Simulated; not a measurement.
# Preparing Ca3Ti4PbO12 (Pm) as a host crystal, part 2 of 4

Before any defect goes in: Ca3Ti4PbO12 (Pm) at rest, and how it screens a charge.

Plane-wave PAW DFT, PBEsol; relaxation of the host's cell and atoms; PAW set soft_1 (the session's first sound run).

So far: The starting structure; Host cell relaxation.

## Step 3: Dielectric tensors of the host

The response to a uniform electric field gives the electronic dielectric tensor.

This step: plane-wave PAW DFPT, PBEsol; dielectric tensors, Born charges and zone-centre modes of the host; PAW set soft_1.

eps/input.yaml reads:

```yaml
crystal:
  lattice:
    - [5.4163483716, 0.0, 0.0090511537]
    - [0.0, 7.6570189502, 0.0]
    - [-0.0111860879, 0.0, 5.4729837692]
  atoms:
    - { symbol: Ca, position: [0.998679155, 0.5, 0.4697475802] }
    - { symbol: Ca, position: [0.4938650617, 0.0, 0.048684536] }
    - { symbol: Ca, position: [0.0070035938, 0.0, 0.5391621694] }
    - { symbol: Ti, position: [0.5064110599, 0.2471770582, 0.5153406593] }
    - { symbol: Ti, position: [1.0003551403, 0.7557476258, 0.0102745422] }
    - { symbol: Ti, position: [0.5064110599, 0.7528229418, 0.5153406593] }
    - { symbol: Ti, position: [1.0003551403, 0.2442523742, 0.0102745422] }
    - { symbol: Pb, position: [0.5039640482, 0.5, 0.9952683972] }
    - { symbol: O, position: [0.4297522556, 0.5, 0.4866353219] }
    - { symbol: O, position: [0.0445819576, 0.5, 0.0206161841] }
    - { symbol: O, position: [0.5700277614, 0.0, 0.4860735114] }
    - { symbol: O, position: [0.9218894252, 0.0, 0.966589572] }
    - { symbol: O, position: [0.7164689028, 0.2683506407, 0.2121579537] }
    - { symbol: O, position: [0.7932768973, 0.7150811243, 0.6991661311] }
    - { symbol: O, position: [0.2855312786, 0.7921376986, 0.7794431683] }
    - { symbol: O, position: [0.2130735919, 0.2069227412, 0.2772274094] }
    - { symbol: O, position: [0.2855312786, 0.2078623014, 0.7794431683] }
    - { symbol: O, position: [0.2130735919, 0.7930772588, 0.2772274094] }
    - { symbol: O, position: [0.7164689028, 0.7316493593, 0.2121579537] }
    - { symbol: O, position: [0.7932768973, 0.2849188757, 0.6991661311] }
basis:
  ecutwfc: 420
hamiltonian:
  xc: pbesol
  pseudopotentials: { kind: paw, paw: { folder: soft_1 }, xc_functional: pbe }
kpoints:
  mp_grid: { grid: [5, 3, 5] }
scf:
  occupations: { method: fixed }
  max_iter: 100
phonons:
  method: dfpt
  dielectric: true
  rigid_motions: translations
```

On the command line:

```console
> dft run input.yaml --threads 4 --pin off --max-ram 15073MiB --backend cpu --events-out ev --progress --plain --runs-dir out
```

Numbers of over 12 decimals in the logs are rounded to 6 here.

The program printed:

```text
[...]
Crystal: 20 atoms, lattice volume = 226.982 Å³
Basis set: ecut = 420 eV, 4433 PW (Γ), exchange–correlation on 80×108×80 points (8 copies of the dense FFT grid, shifted against one another)
Bands: 102, of which v1, the nominal top of the filled ones, is band 82 counted from 1 (81 counted from 0)
Symmetry: 2 space group operations
k-points: 38 of 75 (irreducible under 1 space group operation, time reversal used)
[...]
SCF iter   1: F=—  HF=-33797.937547 eV  |F-HF|=—  |Δ(HF+E_count)|=         —  Δρ=6.09e-2  dr2=1.55e1  ethr=3.10e-3  ⟨swp⟩=5.9  Hψ=12574  notcnv=0  defer=632
[...]
SCF iter  16: F=-33793.817439 eV  HF=-33793.817439 eV  |F-HF|=5.09e-11  |Δ(HF+E_count)|=  5.09e-11  Δρ=1.97e-7  dr2=8.47e-11  ethr=1.00e-12  ⟨swp⟩=18.8  Hψ=28212  notcnv=0
SCF 1 converged in 16 iterations: F = -33793.817439 eV  dr2 = 8.47e-11
[...]
NSCF: frozen V_eff on 9 k-points
[...]
DFPT response loops at q = (0, 0, 0) (fractional): preconditioner auto → Resta (q_TF=auto, 2.584 Å⁻¹)  ε∞=5.6 (no band partly filled); β = 1.00, the filter's whole step (`scf.mixing.beta` (0.50) is not read by the response loops at its default; [...]
DFPT response loops at Γ: preconditioner auto → Resta (q_TF=auto, 2.584 Å⁻¹)  ε∞=5.6 (no band partly filled); β = 1.00, the filter's whole step (`scf.mixing.beta` (0.50) is not read by the response loops at its default; [...]
── the response to a field inside a basis, on 8×6×8 k-points: an SCF that follows is theirs, and a resumed run solves both again ──
Bands: 83, of which v1, the nominal top of the filled ones, is band 82 counted from 1 (81 counted from 0)
k-points: 96 of 384 (time reversal used)
[...]
Eigensolver: Dense (96 Hₖ)
SCF iter   1: F=—  HF=-33793.335662 eV  |F-HF|=—  |Δ(HF+E_count)|=         —  Δρ=5.28e-4  dr2=2.20e-4  ethr=1.00e-1
[...]
SCF iter   6: F=-33793.335741 eV  HF=-33793.335741 eV  |F-HF|=1.79e-8  |Δ(HF+E_count)|=   7.39e-9  Δρ=3.93e-6  dr2=3.81e-8  ethr=1.56e-10
SCF 1 converged in 6 iterations: F = -33793.335741 eV  dr2 = 3.81e-8
[...]
SCF converged after 16 iterations
Free energy (F): -33793.817439 eV
[...]
Internal energy: -33793.817439 eV  (E = F + TS)
E sigma→0 (E₀):  -33793.817439 eV
Fermi energy:    9.963392 eV
[...]
--- Band table (eV; the first three rows and the last of 38) ---
[...]
[... further k-points left out ...]
--- Phonons (Γ-DFPT): 42 representative perturbations + reference (Σ response iterations 252) ---
  k mesh reduced under 1 symmetry operation, with k and −k counted as one. Each operation leaves every solved perturbation unchanged. A smaller set is not considered because the run solves the response to a homogeneous field
  ASR residual: 2.270e-4 → 0.000e0 eV/Å²; symmetrization residual: 1.227e-5 eV/Å²
  ASR residual per site (eV/Å²): 3.04e-5 4.53e-5 5.49e-5 6.33e-5 7.45e-5 6.33e-5 7.45e-5 4.66e-5 1.33e-4 1.11e-4 1.74e-4 2.27e-4 1.12e-4 8.17e-5 9.74e-5 9.99e-5 9.74e-5 9.99e-5 1.12e-4 8.17e-5
  Γ frequencies (cm⁻¹): 0.00 0.00 0.00 66.27 87.37 92.20 97.35 103.98 123.05 137.90 139.27 145.00 145.15 150.98 160.16 162.91 166.61 183.92 186.19 197.59 200.41 211.73 217.65 222.93 223.57 252.10 255.44 261.56 263.28 263.54 295.89 299.42 308.97 315.36 333.70 [...]
  ε∞ (high-frequency dielectric tensor):
        6.635677    -0.000000    -0.048312
       -0.000000     6.656974    -0.000000
       -0.048312    -0.000000     6.438218
  ε⁰ (static dielectric tensor: ions relaxed, cell fixed):
      118.582728     0.000000   -10.133693
        0.000000   269.381361    -0.000000
      -10.133693    -0.000000    91.748337
  ε⁰ − ε∞ (ionic part):
      111.947052     0.000000   -10.085381
        0.000000   262.724387    -0.000000
      -10.085381    -0.000000    85.310119
  softest optical mode at Γ: 66.27 cm⁻¹; the repairs (sum rule, projections) moved no ω² at Γ by more than (4.08 cm⁻¹)²
  Born effective charges Z* (e; rows j = field, columns β = displacement):
    site 0:
         2.66376   -0.00000   -0.28994
        -0.00000    2.30994   -0.00000
        -0.14623   -0.00000    2.51879
    site 1:
         2.50512   -0.00000   -0.01314
        -0.00000    2.64086   -0.00000
         0.23275   -0.00000    2.35697
    site 2:
         2.55954   -0.00000    0.01745
        -0.00000    2.60070   -0.00000
        -0.22669   -0.00000    2.57984
    site 3:
         6.50628    0.70166   -0.59905
        -0.51888    6.87221   -0.00754
         0.13593    0.02202    6.53989
    site 4:
         6.89632    0.42044    0.21925
        -0.42867    6.87263   -0.40673
        -0.41724   -0.09052    6.17143
    site 5:
         6.50628   -0.70166   -0.59905
         0.51888    6.87221    0.00754
         0.13593   -0.02202    6.53989
    site 6:
         6.89632   -0.42044    0.21925
         0.42867    6.87263    0.40673
        -0.41724    0.09052    6.17143
    site 7:
         3.73615   -0.00000    0.43626
        -0.00000    3.41965   -0.00000
         0.22829   -0.00000    3.52587
    site 8:
        -1.98855    0.00000   -0.03381
         0.00000   -5.03318    0.00000
        -0.13851    0.00000   -2.56015
    site 9:
        -2.72185    0.00000    0.00007
         0.00000   -5.27028    0.00000
         0.16218    0.00000   -1.64211
    site 10:
        -1.85984    0.00000    0.08592
[...]
site 11:
[...]
site 12:
[...]
site 13:
[...]
site 14:
[...]
site 15:
[...]
site 16:
[...]
site 17:
[...]
site 18:
[...]
site 19:
[...]
Z* charge neutrality: 9.425e-3 e pre-enforcement
  solved inside a basis spanned on kpoints, on 8×6×8 k-points, taken by the longest dipole's decay: ε∞ is read to err by 2.8e-2, Z* by 9.9e-2 e (field_mesh: kpoints solves on kpoints); Z* is corrected for what the basis lacks
  optical modes at Γ without the LO–TO term, one row a degenerate level:
      ω (cm⁻¹)  modes    IR ((D/Å)²/amu)
[...]
optical modes at Γ + LO–TO along q̂ = [1.0000, 0.0000, 0.0000]:
      ω (cm⁻¹)  modes    IR ((D/Å)²/amu)
[...]
optical modes at Γ + LO–TO along q̂ = [0.0000, 1.0000, 0.0000]:
      ω (cm⁻¹)  modes    IR ((D/Å)²/amu)
[...]
optical modes at Γ + LO–TO along q̂ = [0.0000, 0.0000, 1.0000]:
      ω (cm⁻¹)  modes    IR ((D/Å)²/amu)
[...]
479.61      1             0.8043
        496.96      1             0.8348
        499.32      1            30.8543
        512.22      1             6.7652
        518.64      1            45.8899
        528.96      1             2.5179
        551.31      1             3.9073
        575.09      1             0.9871
        723.08      1             6.1547
        730.85      1           263.7350
        768.24      1             0.3751
        798.49      1             0.0279
```

Wall time 35 min (4 threads of Arm Neoverse V2, shared host); peak memory 7.8 GiB; 2.2 h of CPU time.

The column dr2 measures how far the density is from self-consistency, as an energy; F and HF (Harris–Foulkes) agree once it is small.

Electronic dielectric tensor:

```
 6.64  0.00 -0.05
 0.00  6.66  0.00
-0.05  0.00  6.44
```

Static dielectric tensor:

```
118.6   0.0 -10.1
  0.0 269.4   0.0
-10.1   0.0  91.7
```

The principal values of the electronic dielectric tensor are 6.43, 6.65 and 6.66. The principal values of the static dielectric tensor are 88.4, 122.0 and 269.4.

## Step 4: Primitive cell on a dense mesh

A dense mesh gives the host's converged energy, against which the supercell's sampling is tested.

This step: plane-wave PAW DFT, PBEsol; single point of the host's primitive cell on a dense mesh; PAW set soft_1.

dense/input.yaml, as its differences from eps/input.yaml of step 3:

```diff
@@ -28,2 +28,3 @@
   ecutwfc: 420
+  xc_grid: 2
 hamiltonian:
@@ -32,9 +33,5 @@
 kpoints:
-  mp_grid: { grid: [5, 3, 5] }
+  mp_grid: { grid: [5, 4, 5] }
 scf:
-  occupations: { method: fixed }
-  max_iter: 100
-phonons:
-  method: dfpt
-  dielectric: true
-  rigid_motions: translations
+  occupations: { method: fermi_dirac, width: 0.01 }
+  max_iter: 80
```

The program printed:

```text
[...]
Crystal: 20 atoms, lattice volume = 226.982 Å³
Basis set: ecut = 420 eV, 4433 PW (Γ), exchange–correlation on 80×108×80 points (8 copies of the dense FFT grid, shifted against one another)
Bands: 102, of which v1, the nominal top of the filled ones, is band 82 counted from 1 (81 counted from 0)
Symmetry: 2 space group operations
[...]
k-points: 39 of 100 (time reversal used)
[...]
SCF iter   1: F=—  HF=-33797.937681 eV  |F-HF|=—  |Δ(HF+E_count)|=         —  Δρ=6.09e-2  dr2=1.55e1  ethr=3.10e-3  ⟨swp⟩=8.6  Hψ=18304  notcnv=0  defer=201
[...]
SCF iter   5: F=—  HF=-33793.817420 eV  |F-HF|=—  |Δ(HF+E_count)|=   3.14e-3  Δρ=8.21e-4  dr2=1.77e-3  ethr=1.58e-5  ⟨swp⟩=3.7  Hψ=5352  notcnv=0  defer=296
automatic band count: iteration 5 solves 95 bands in place of 102: the levels show a gap, and the empty bands left out lie too high to hold charge; the band table lists the bands solved (type scf.n_extra_bands for more)
SCF iter   6: F=—  HF=-33793.817463 eV  |F-HF|=—  |Δ(HF+E_count)|=   4.36e-5  Δρ=2.27e-4  dr2=1.13e-4  ethr=1.08e-6  ⟨swp⟩=2.0  Hψ=6661  notcnv=0  defer=296
[...]
SCF iter   9: F=-33793.817406 eV  HF=-33793.817406 eV  |F-HF|=1.76e-8  |Δ(HF+E_count)|=   2.94e-8  Δρ=4.67e-6  dr2=5.43e-8  ethr=1.38e-10  ⟨swp⟩=3.0  Hψ=8502  notcnv=0
SCF 1 converged in 9 iterations: F = -33793.817406 eV  dr2 = 5.43e-8
[...]
SCF converged after 9 iterations
Free energy (F): -33793.817406 eV
[...]
Internal energy: -33793.817406 eV  (E = F + TS)
E sigma→0 (E₀):  -33793.817406 eV
Fermi energy:    10.910173 eV
[...]
```

It took 21 s on 4 threads; peak memory 1.1 GiB.

## Step 5: Self-consistent run

This step: plane-wave PAW DFT, PBEsol; single point of the defect-free supercell, a test of its k-points; PAW set soft_1.

System of this step: Ca3Ti4PbO12 (Pm). The structure is monoclinic, space group Pm (No. 6). The conventional cell has a = 5.416 Å, b = 7.657 Å, c = 5.473 Å, α = 90.00°, β = 90.02°, γ = 90.00°. Nearest to Ca lie 9 O at 2.34 to 3.03 Å. Nearest to Ca lie 8 O at 2.36 to 2.54 Å. Ca has 8 O at 2.38 to 2.62 Å nearest. Nearest to Ti lie 6 O at 1.87 to 2.08 Å. Nearest to Ti lie 6 O at 1.88 to 2.06 Å. Pb has 9 O at 2.42 to 2.81 Å nearest. Farther neighbours and most contacts between anions are not listed.

pristine.sampling/input.yaml reads:

```yaml
crystal:
  lattice:
    - [-0.0111860879, 7.6570189502, 5.4729837692]
    - [5.4051622837, 0.0, 5.4820349229]
    - [5.4163483716, 7.6570189502, 0.0090511537]
  atoms:
    - { symbol: Ca, position: [0.4855342126, 0.9842133676, 0.0144657874] }
    - { symbol: Ca, position: [0.9855342126, 0.4842133676, 0.5144657874] }
    - { symbol: Ca, position: [0.2774097372, 0.7712747988, 0.7225902628] }
    - { symbol: Ca, position: [0.7774097372, 0.2712747988, 0.2225902628] }
    - { symbol: Ca, position: [0.2660792878, 0.2730828816, 0.7339207122] }
    - { symbol: Ca, position: [0.7660792878, 0.7730828816, 0.2339207122] }
    - { symbol: Ti, position: [0.1280533288, 0.3872873305, 0.1191237294] }
    - { symbol: Ti, position: [0.6280533288, 0.8872873305, 0.6191237294] }
    - { symbol: Ti, position: [0.3828335138, 0.6274410283, 0.372914112] }
    - { symbol: Ti, position: [0.8828335138, 0.1274410283, 0.872914112] }
    - { symbol: Ti, position: [0.3808762706, 0.1344643887, 0.3719466712] }
    - { symbol: Ti, position: [0.8808762706, 0.6344643887, 0.8719466712] }
    - { symbol: Ti, position: [0.127085888, 0.8831886541, 0.1171664862] }
    - { symbol: Ti, position: [0.627085888, 0.3831886541, 0.6171664862] }
    - { symbol: Pb, position: [0.4956521745, 0.4996162227, 0.0043478255] }
    - { symbol: Pb, position: [0.9956521745, 0.9996162227, 0.5043478255] }
    - { symbol: O, position: [0.2784415332, 0.2081937887, 0.2215584668] }
    - { symbol: O, position: [0.7784415332, 0.7081937887, 0.7215584668] }
    - { symbol: O, position: [0.2380171132, 0.7825990709, 0.2619828868] }
    - { symbol: O, position: [0.7380171132, 0.2825990709, 0.7619828868] }
    - { symbol: O, position: [0.458022875, 0.0280506364, 0.541977125] }
    - { symbol: O, position: [0.958022875, 0.5280506364, 0.041977125] }
    - { symbol: O, position: [0.0223500734, 0.9442394986, 0.9776499266] }
    - { symbol: O, position: [0.5223500734, 0.4442394986, 0.4776499266] }
    - { symbol: O, position: [0.3820198458, 0.8301381079, 0.8863307949] }
    - { symbol: O, position: [0.8820198458, 0.3301381079, 0.3863307949] }
    - { symbol: O, position: [0.310485179, 0.3886809521, 0.4045959452] }
    - { symbol: O, position: [0.810485179, 0.8886809521, 0.9045959452] }
    - { symbol: O, position: [0.1430247941, 0.6364183742, 0.6491129045] }
    - { symbol: O, position: [0.6430247941, 0.1364183742, 0.1491129045] }
    - { symbol: O, position: [0.1355382794, 0.14168913, 0.0713844618] }
    - { symbol: O, position: [0.6355382794, 0.64168913, 0.5713844618] }
    - { symbol: O, position: [0.3508870955, 0.4285560727, 0.8569752059] }
    - { symbol: O, position: [0.8508870955, 0.9285560727, 0.3569752059] }
    - { symbol: O, position: [0.4286155382, 0.8486118712, 0.3644617206] }
    - { symbol: O, position: [0.9286155382, 0.3486118712, 0.8644617206] }
    - { symbol: O, position: [0.1136692051, 0.0984887485, 0.6179801542] }
    - { symbol: O, position: [0.6136692051, 0.5984887485, 0.1179801542] }
    - { symbol: O, position: [0.0954040548, 0.6037620764, 0.189514821] }
    - { symbol: O, position: [0.5954040548, 0.1037620764, 0.689514821] }
basis:
  ecutwfc: 420
  xc_grid: 2
hamiltonian:
  xc: pbesol
  pseudopotentials: { kind: paw, paw: { folder: soft_1 }, xc_functional: pbe }
kpoints:
  mp_grid: { grid: [1, 1, 1] }
scf:
  occupations: { method: fermi_dirac, width: 0.01 }
  max_iter: 80
```

The program printed:

```text
[...]
Crystal: 40 atoms, lattice volume = 453.965 Å³
Basis set: ecut = 420 eV, 8881 PW (Γ), exchange–correlation on 128×108×128 points (8 copies of the dense FFT grid, shifted against one another)
Bands: 204, of which v1, the nominal top of the filled ones, is band 164 counted from 1 (163 counted from 0)
Symmetry: 4 space group operations
[...]
k-points: 1
[...]
SCF iter   1: F=—  HF=-67593.797517 eV  |F-HF|=—  |Δ(HF+E_count)|=         —  Δρ=6.14e-2  dr2=3.16e1  ethr=3.10e-3  ⟨swp⟩=8.0  Hψ=911  notcnv=0  defer=15
[...]
SCF iter   9: F=-67585.450544 eV  HF=-67585.450544 eV  |F-HF|=3.56e-8  |Δ(HF+E_count)|=   5.88e-8  Δρ=5.06e-6  dr2=1.13e-7  ethr=1.38e-10  ⟨swp⟩=3.0  Hψ=431  notcnv=0
SCF 1 converged in 9 iterations: F = -67585.450544 eV  dr2 = 1.13e-7
[...]
SCF converged after 9 iterations
Free energy (F): -67585.450544 eV
[...]
Internal energy: -67585.450544 eV  (E = F + TS)
E sigma→0 (E₀):  -67585.450544 eV
Fermi energy:    10.866519 eV
[...]
```

The job ended after 2 s (4 threads; peak memory 0.66 GiB; 7.1 s of CPU time).

This step gave:

* energy over dense mesh: 0.05461 eV/atom

(Part 2 of 4 ends here.)

[Logs are printed without paths, hosts, clocks, repeated set-up lines and the standing remarks that a program may print on its own settings, such as how far it seeks lower states.]

[Hosts, paths, dates, database ids (printed as entryN), source tags and the programs' standing remarks are cut or masked in the printed files.]

[Runs of the host that timed out are not shown.]

[For some hosts the program warned that the k-mesh of the response run may be too coarse for force constants and the static dielectric constant; such warnings are not always shown.]
